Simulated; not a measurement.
**Cost against accuracy in the optics of Ca3TiS (model structure)**

Settings are changed, step by step, from a base run on Ca3TiS (model structure). The structure is a model built here, which may or may not match a known phase. It was built so: All O replaced by S and Sn replaced by Ti in the Pm-3m structure of Ca3SnO.

Method: DFT, PBE, plane-wave PAW, default files, scalar-relativistic, independent-particle optical response without local fields.

### Step 1. Set-up

Symmetry: Pm-3m, No. 221, cubic system. The conventional cell has a = 5.190 Å, b = 5.190 Å, c = 5.190 Å, α = 90.00°, β = 90.00°, γ = 90.00°. Ti has 12 Ca at 3.67 Å nearest. Nearest to Ca lie 2 S at 2.60 Å. S has 6 Ca at 2.60 Å nearest. All O replaced by S and Sn replaced by Ti in the Pm-3m structure of Ca3SnO. Farther neighbours and most contacts between anions are not listed.

### Step 2. Relaxation

The structure was built or cut out here, so it is relaxed before any spectrum is computed.

This step: DFT, PBE, plane-wave PAW, default files, scalar-relativistic, relaxation.

input.yaml

```yaml
crystal:
  lattice:
    - [5.19012005, 0.0, 0.0]
    - [0.0, 5.19012005, 0.0]
    - [0.0, 0.0, 5.19012005]
  atoms:
    - { symbol: Ti, position: [0.0, 0.0, 0.0] }
    - { symbol: Ca, position: [0.5, 0.5, 0.0] }
    - { symbol: Ca, position: [0.5, 0.0, 0.5] }
    - { symbol: Ca, position: [0.0, 0.5, 0.5] }
    - { symbol: S, position: [0.5, 0.5, 0.5] }
kpoints:
  mp_grid: { grid: [5, 5, 5] }
scf:
  occupations: { method: fermi_dirac, width: 0.05 }
hamiltonian:
  xc: pbe
  pseudopotentials: { kind: paw }
output:
  forces: true
  stress: true
relax:
  f_tol: 0.02
  max_steps: 50
  cell: {}
```

Launch:

```sh
> dft run input.yaml --threads 2 --pin off --max-ram 5120MiB --backend cpu --events-out ev --progress --plain --runs-dir out
```

Numbers of over 12 decimals in the logs are rounded to 6 here.

What it wrote:

```text
Engine: dft, aarch64-unknown-linux-gnu
Pseudopotentials: kind: paw
Pseudopotential: Ti, paw, valence charge 12, recommended cutoff 420 eV (normal), Ti.paw
Pseudopotential: Ca, paw, valence charge 10, recommended cutoff 420 eV (normal), Ca.paw
Pseudopotential: S, paw, valence charge 6, recommended cutoff 420 eV (normal), S.paw
Functional definition: PBE
  parameter kappa = 0.804
[...]
F+E_penalty+E_count = -8853.38107654 eV   max|allowed force component| = 6.127e-30 eV/Å   (the final SCF, on the basis selected at the relaxed cell)
  cell:  # Å, volume = 157.6684 Å³
    - [5.402336, 0, 0]
    - [0, 5.402336, 0.0]
    - [0, 0.0, 5.402336]
  atoms:
    - { symbol: Ti, position: [0, 0, 0] }
    - { symbol: Ca, position: [0.5, 0.5, 0] }
    - { symbol: Ca, position: [0.5, 0, 0.5] }
    - { symbol: Ca, position: [0, 0.5, 0.5] }
    - { symbol: S, position: [0.5, 0.5, 0.5] }
[key lines of the parts left out:]
SCF converged after 6 iterations
Free energy (F): -8853.381077 eV
Fermi energy:    6.244839 eV
P = ⅓ Tr σ = 0.0219 GPa (0.219 kbar)
```

Elapsed: 4.6 s, on 2 threads of Arm Neoverse V2, shared host; peak memory 0.42 GiB; 8.8 s of CPU time.

The steps of the relaxation:

```
step  energy less that of the first step (eV)  largest force component (eV/Å)  pressure (GPa)  volume (Å³)
   1                                   0.0000                          0.0000            5.22       139.81
   2                                  -0.2642                          0.0000            0.08       157.35
   3                                  -0.2643                          0.0000            0.01       157.67
  4*                                  -0.2652                          0.0000            0.02       157.67
```

Relaxation steps marked * repeat the geometry before them on a plane-wave basis chosen anew for their cell, so energy and pressure can jump there.

Forces are held to the 48 operations that the run works with; a distortion that breaks them can't arise in this run.

```
conventional cell, symmetrised  before  after   change
                         a (Å)   5.190  5.402   +4.1 %
                         b (Å)   5.190  5.402   +4.1 %
                         c (Å)   5.190  5.402   +4.1 %
              volume (Å³/atom)   27.96  31.53  +12.8 %
```

The relaxed structure:

```xyz
5
Lattice="5.4023 0.0000 0.0000 0.0000 5.4023 0.0000 0.0000 0.0000 5.4023" Properties=species:S:1:pos:R:3 pbc="T T T"
Ti    0.0000    0.0000    0.0000
Ca    2.7012    2.7012    0.0000
Ca    2.7012    0.0000    2.7012
Ca    0.0000    2.7012    2.7012
S     2.7012    2.7012    2.7012
```

The relaxation ends with a pressure of 0.02 GPa.

### Step 3. Spectrum

With the density converged, the vertical transitions are summed over the zone.

This step: DFT, PBE, plane-wave PAW, default files, scalar-relativistic, independent-particle optical response without local fields.

input.yaml

```yaml
crystal:
  lattice:
    - [5.402335517, 0.0, 0.0]
    - [0.0, 5.402335517, 0.0]
    - [0.0, 0.0, 5.402335517]
  atoms:
    - { symbol: Ti, position: [0.0, 0.0, 0.0] }
    - { symbol: Ca, position: [0.5, 0.5, 0.0] }
    - { symbol: Ca, position: [0.5, 0.0, 0.5] }
    - { symbol: Ca, position: [0.0, 0.5, 0.5] }
    - { symbol: S, position: [0.5, 0.5, 0.5] }
kpoints:
  mp_grid: { grid: [6, 6, 6] }
scf:
  occupations: { method: fermi_dirac, width: 0.1 }
hamiltonian:
  xc: pbe
  pseudopotentials: { kind: paw }
output:
  optics:
    e_range: [0, 30]
    de: 0.05
    sigma: 0.15
    drude_damping: 0.05
    nscf_kmesh: { grid: [6, 6, 6] }
    bands: auto
```

What it wrote:

```text
[...]
Crystal: 5 atoms, lattice volume = 157.668 Å³
Basis set: ecut = 420 eV, 3071 PW (Γ)
Bands: 29, of which v1, the nominal top of the filled ones, is band 24 counted from 1 (23 counted from 0)
[...]
k-points: 20 of 216
[...]
SCF 1 converged in 11 iterations: F = -8853.555186 eV  dr2 = 7.19e-12
[...]
SCF converged after 11 iterations
Free energy (F): -8853.555186 eV
[...]
Fermi energy:    6.236480 eV
[...]
(head of the table of spectra)
# intraband_term = drude
# n_periodic_directions = 3
# eps1_interband_at_0(xx yy zz xy xz yz) = 156.873481 156.873481 156.873481 -0.000000 0.000000 -0.000000
# eps1_interband_at_0_completed(xx yy zz) = 156.883556 156.883556 156.883556
# k_sum = mesh_cells
# eps2_relative_error = 0.0012
# drude_weight_relative_error = 0.0085
# eps1_interband_at_0_relative_error = 0.0044
# f_sum_interband_n_eff(xx yy zz) = 34.264085 34.264085 34.264085
# f_sum_interband_n_eff_momentum_only(xx yy zz) = 31.106588 31.106588 31.106588
# fermi_ev = 6.236255
# fermi_mp_grid = 6 6 6
# fermi_mp_shift = 0 0 0
# occupation_method = fermi_dirac
# smearing_width_ev = 1e-1
# drude_damping_ev = 5e-2
# drude_plasma_energy_squared_ev2(xx yy zz xy xz yz) = 3.363666 3.363666 3.363666 -0.000000 0.000000 0.000000
# drude_plasma_energy_ev(xx yy zz) = 1.834030 1.834030 1.834030
# f_sum_intraband_n_eff(xx yy zz) = 0.384630 0.384630 0.384630
# f_sum_n_eff(xx yy zz) = 34.648715 34.648715 34.648715 of n_electrons = 48.000000
```

Wall time 78 s (2 threads); peak memory 1.6 GiB; 2.6 min of CPU time.

This step gave:

- main peak of the optical conductivity above 1 eV, first axis: 26.26 eV
- Drude plasma energy, first axis: 1.834 eV
- bands summed: 137
- spectra valid up to: 35.14 eV
- program's estimate of the k-sum error in Im epsilon: 0.12 %
- electrons in the f-sum: 34.65

The Im ε, any direction has structure finer than the step of the table below, so its rows give means over 1 eV, whole bins alone (the curve runs from 0.3 to 30 eV). Peaks (eV: height): 2.6: 7.37, 4.9: 5.02, 7.5: 3.17, 24.9: 2.06, 26.2: 2.87.

The Im ε, any direction by photon energy; means over each step:

photon energy (eV), Im ε, any direction and a bar:
```
        1       21.0 ##############################
        2        5.7 ########
        3        5.7 ########
        4        3.8 #####
        5        4.4 ######
        6        1.7 ##
        7        2.3 ###
        8        2.3 ###
        9        1.5 ##
       10        0.9 #
       11        0.6 #
       12        0.4 
       13        0.5 #
       14        0.4 
       15        0.3 
       16        0.3 
       17        0.2 
       18        0.1 
       19        0.1 
       20        0.1 
       21        0.1 
       22        0.1 
       23        0.5 #
       24        0.5 #
       25        1.4 ##
       26        1.7 ##
       27        1.6 ##
       28        0.7 #
       29        0.4
```

### Step 4. Functional r2SCAN

Against step 3, at the same geometry, the functional and the cutoff change.

One rung up from the GGA: a meta-GGA.

This step: DFT, r2SCAN, plane-wave PAW, default files, scalar-relativistic, independent-particle optical response without local fields.

input.yaml: that of step 3 with these lines changed.

```diff
@@ -16,3 +16,3 @@
 hamiltonian:
-  xc: pbe
+  xc: r2scan
   pseudopotentials: { kind: paw }
```

Total energies of two functionals don't compare. The cutoff isn't typed and follows the default for these files.

What it wrote:

```text
[...]
Crystal: 5 atoms, lattice volume = 157.668 Å³
Basis set: ecut = 500 eV, 3959 PW (Γ), exchange–correlation on 160×160×160 points (64 copies of the dense FFT grid, shifted against one another)
Bands: 29, of which v1, the nominal top of the filled ones, is band 24 counted from 1 (23 counted from 0)
[...]
k-points: 20 of 216
[...]
SCF 1 converged in 14 iterations: F = -8876.737053 eV  dr2 = 2.39e-12
[...]
SCF converged after 14 iterations
Free energy (F): -8876.737053 eV
[...]
Fermi energy:    6.287968 eV
[...]
(head of the table of spectra)
# intraband_term = drude
# n_periodic_directions = 3
[...]
# eps1_interband_at_0_completed(xx yy zz) = 137.627491 137.627491 137.627491
# k_sum = mesh_cells
# eps2_relative_error = 0.0013
# drude_weight_relative_error = 0.0091
# eps1_interband_at_0_relative_error = 0.0049
# f_sum_interband_n_eff(xx yy zz) = 36.040885 36.040885 36.040885
# f_sum_interband_n_eff_momentum_only(xx yy zz) = 29.665202 29.665202 29.665202
# fermi_ev = 6.287671
# fermi_mp_grid = 6 6 6
# fermi_mp_shift = 0 0 0
# occupation_method = fermi_dirac
# smearing_width_ev = 1e-1
# drude_damping_ev = 5e-2
[...]
# drude_plasma_energy_ev(xx yy zz) = 1.836801 1.836801 1.836801
# f_sum_intraband_n_eff(xx yy zz) = 0.385793 0.385793 0.385793
# f_sum_n_eff(xx yy zz) = 36.426678 36.426678 36.426678 of n_electrons = 48.000000
```

The job ended after 2 min (2 threads; peak memory 1.9 GiB).

Read-outs, printed or worked out from the files:

```
main peak of the optical conductivity above 1 eV, first axis : 27.53 eV
Drude plasma energy, first axis                              : 1.837 eV
spectra valid up to                                          : 37.15 eV
program's estimate of the k-sum error in Im epsilon          : 0.13 %
electrons in the f-sum                                       : 36.43
```

The Im ε has structure finer than the step of the table below, so its rows give means over 1 eV, whole bins alone (the curve runs from 0.3 to 30 eV). Peaks (eV: height): base run 2.6: 7.37, 4.9: 5.02, 7.5: 3.17, 24.9: 2.06, 26.2: 2.87; functional r2SCAN 3.0: 7.16.

The runs together. The Im ε by photon energy; means over each step:

```
photon energy (eV)  base run  functional r2SCAN
                 1      21.0               21.6
                 2      5.73               5.12
                 3      5.71               5.23
                 4      3.79               3.39
                 5      4.37               4.29
                 6      1.69               2.69
                 7      2.31               1.41
                 8      2.25               2.51
                 9      1.50               1.81
                10     0.879               1.16
                11     0.594              0.735
                12     0.384              0.496
                13     0.523              0.438
                14     0.409              0.527
                15     0.305              0.422
                16     0.250              0.261
                17     0.152              0.231
                18     0.100              0.130
                19    0.0861             0.0876
                20    0.0724             0.0823
                21    0.0719             0.0634
                22     0.122             0.0708
                23     0.468              0.145
                24     0.455              0.398
                25      1.39              0.359
                26      1.67               1.30
                27      1.57               1.25
                28     0.682               1.71
                29     0.380               1.02
```

The conductivity's main peak above 1 eV goes from 26.3 to 27.5 eV and the Drude plasma energy along the first axis hardly moves (1.834 to 1.837 eV), at 1.5 times the base run's time.

### Step 5. Bands for a narrow window

Transitions reach only as high as the empty bands summed, and the bands left out also lower the static response.

This step: DFT, PBE, plane-wave PAW, default files, scalar-relativistic, independent-particle optical response without local fields.

input.yaml: that of step 4 with these lines changed.

```diff
@@ -16,3 +16,3 @@
 hamiltonian:
-  xc: r2scan
+  xc: pbe
   pseudopotentials: { kind: paw }
@@ -25,2 +25,2 @@
     nscf_kmesh: { grid: [6, 6, 6] }
-    bands: auto
+    bands: { spectra_wanted_up_to: 5 }
```

What it wrote:

```text
[...]
Crystal: 5 atoms, lattice volume = 157.668 Å³
Basis set: ecut = 420 eV, 3071 PW (Γ)
Bands: 29, of which v1, the nominal top of the filled ones, is band 24 counted from 1 (23 counted from 0)
[...]
k-points: 20 of 216
[...]
SCF 1 converged in 11 iterations: F = -8853.555186 eV  dr2 = 7.19e-12
[...]
SCF converged after 11 iterations
Free energy (F): -8853.555186 eV
[...]
Fermi energy:    6.236480 eV
[...]
(head of the table of spectra)
# intraband_term = drude
# n_periodic_directions = 3
[...]
# eps1_interband_at_0_completed(xx yy zz) = 156.949755 156.949755 156.949755
# k_sum = mesh_cells
# eps2_relative_error = 0.0019
# drude_weight_relative_error = 0.0159
# eps1_interband_at_0_relative_error = 0.0075
# f_sum_interband_n_eff(xx yy zz) = 29.467700 29.467700 29.467700
# f_sum_interband_n_eff_momentum_only(xx yy zz) = 26.881473 26.881473 26.881473
# fermi_ev = 6.236402
# fermi_mp_grid = 6 6 6
# fermi_mp_shift = 0 0 0
# occupation_method = fermi_dirac
# smearing_width_ev = 1e-1
# drude_damping_ev = 5e-2
[...]
# drude_plasma_energy_ev(xx yy zz) = 1.835126 1.835126 1.835126
# f_sum_intraband_n_eff(xx yy zz) = 0.385090 0.385090 0.385090
# f_sum_n_eff(xx yy zz) = 29.852790 29.852790 29.852790 of n_electrons = 48.000000
```

Elapsed: 44 s, on 2 threads; peak memory 0.97 GiB.

Read-outs, printed or worked out from the files:

* main peak of the optical conductivity above 1 eV, first axis: 4.943 eV
* Drude plasma energy, first axis: 1.835 eV
* bands summed: 54
* spectra valid up to: 8.152 eV
* program's estimate of the k-sum error in Im epsilon: 0.19 %
* electrons in the f-sum: 29.85

The runs together. Im ε against photon energy; read off at these points:

```
photon energy (eV)  base run  bands for a narrow window
               1.0      22.2                       22.2
               2.0      3.87                       3.87
               2.6      7.27                       7.26
               3.0      5.18                       5.18
               3.2      5.84                       5.84
               4.0      4.13                       4.13
               5.0      4.90                       4.90
               6.0      1.27                       1.27
               7.0      2.46                       2.46
               7.5      3.17                       3.17
               8.0      2.06                       2.06
               9.0      1.33                          -
              10.0     0.861                          -
              11.0     0.655                          -
              12.0     0.345                          -
              13.0     0.589                          -
              14.0     0.405                          -
              15.0     0.304                          -
              16.0     0.277                          -
              17.0     0.157                          -
              18.0     0.101                          -
              19.0    0.0978                          -
              20.0    0.0679                          -
              21.0    0.0821                          -
              22.0    0.0527                          -
              23.0     0.297                          -
              24.0     0.399                          -
              25.0      1.78                          -
              26.0      1.53                          -
              26.2      2.75                          -
              27.0      1.83                          -
              28.0     0.684                          -
              29.0     0.365                          -
              30.0     0.205                          -
```

The Drude plasma energy along the first axis hardly moves (1.834 to 1.835 eV), in 56 % of the base run's time.

### Step 6. Line shape, Methfessel-Paxton

Only the lines' width or shape changes, not the transitions.

input.yaml: that of step 5 with these lines changed.

```diff
@@ -22,5 +22,6 @@
     de: 0.05
-    sigma: 0.15
+    sigma: 0.05
+    scheme: methfessel_paxton
     drude_damping: 0.05
     nscf_kmesh: { grid: [6, 6, 6] }
-    bands: { spectra_wanted_up_to: 5 }
+    bands: auto
```

What it wrote:

```text
[...]
Crystal: 5 atoms, lattice volume = 157.668 Å³
Basis set: ecut = 420 eV, 3071 PW (Γ)
Bands: 29, of which v1, the nominal top of the filled ones, is band 24 counted from 1 (23 counted from 0)
[...]
k-points: 20 of 216
[...]
SCF 1 converged in 11 iterations: F = -8853.555186 eV  dr2 = 7.19e-12
[...]
SCF converged after 11 iterations
Free energy (F): -8853.555186 eV
[...]
Fermi energy:    6.236480 eV
[...]
(head of the table of spectra)
# intraband_term = drude
# n_periodic_directions = 3
[...]
# eps1_interband_at_0_completed(xx yy zz) = 520.498385 520.498385 520.498385
# k_sum = mesh_cells
# eps2_relative_error = 0.0032
# drude_weight_relative_error = 0.0085
# eps1_interband_at_0_relative_error = 0.0044
# f_sum_interband_n_eff(xx yy zz) = 34.264085 34.264085 34.264085
# f_sum_interband_n_eff_momentum_only(xx yy zz) = 31.106588 31.106588 31.106588
# fermi_ev = 6.236255
# fermi_mp_grid = 6 6 6
# fermi_mp_shift = 0 0 0
# occupation_method = fermi_dirac
# smearing_width_ev = 1e-1
# drude_damping_ev = 5e-2
[...]
# drude_plasma_energy_ev(xx yy zz) = 1.834019 1.834019 1.834019
# f_sum_intraband_n_eff(xx yy zz) = 0.384625 0.384625 0.384625
# f_sum_n_eff(xx yy zz) = 34.648710 34.648710 34.648710 of n_electrons = 48.000000
```

The job ended after 80 s (2 threads; peak memory 1.6 GiB).

Read-outs, printed or worked out from the files:

- main peak of the optical conductivity above 1 eV, first axis: 26.27 eV
- Drude plasma energy, first axis: 1.834 eV
- bands summed: 137
- spectra valid up to: 35.44 eV
- program's estimate of the k-sum error in Im epsilon: 0.32 %
- electrons in the f-sum: 34.65

The Im ε has structure finer than the step of the table below, so its rows give means over 1 eV, whole bins alone (the curve runs from 0.3 to 30 eV). Peaks (eV: height): base run 2.6: 7.37, 4.9: 5.02, 7.5: 3.17, 24.9: 2.06, 26.2: 2.87; line shape, Methfessel-Paxton 0.7: 40.3, 1.0: 27.8, 2.6: 8.25.

The runs together. Table of Im ε by photon energy; means over each step:

```
photon energy (eV)  base run  line shape, Methfessel-Paxton
                 1      21.0                           21.0
                 2      5.73                           5.59
                 3      5.71                           5.81
                 4      3.79                           3.76
                 5      4.37                           4.38
                 6      1.69                           1.68
                 7      2.31                           2.28
                 8      2.25                           2.27
                 9      1.50                           1.52
                10     0.879                          0.872
                11     0.594                          0.595
                12     0.384                          0.381
                13     0.523                          0.525
                14     0.409                          0.410
                15     0.305                          0.304
                16     0.250                          0.251
                17     0.152                          0.151
                18     0.100                          0.100
                19    0.0861                         0.0865
                20    0.0724                         0.0725
                21    0.0719                         0.0720
                22     0.122                          0.121
                23     0.468                          0.473
                24     0.455                          0.434
                25      1.39                           1.42
                26      1.67                           1.69
                27      1.57                           1.56
                28     0.682                          0.667
                29     0.380                          0.385
```

The conductivity's main peak above 1 eV stays at 26.3 eV and the Drude plasma energy along the first axis stays at 1.83 eV, at about the same cost.

(Part 1 of 2 ends here.)

[Logs are printed without paths, hosts, clocks, repeated set-up lines and the standing remarks that a program may print on its own settings, such as how far it seeks lower states.]

[Hosts, paths, dates, database ids (printed as entryN), source tags and the programs' standing remarks are cut or masked in the printed files.]
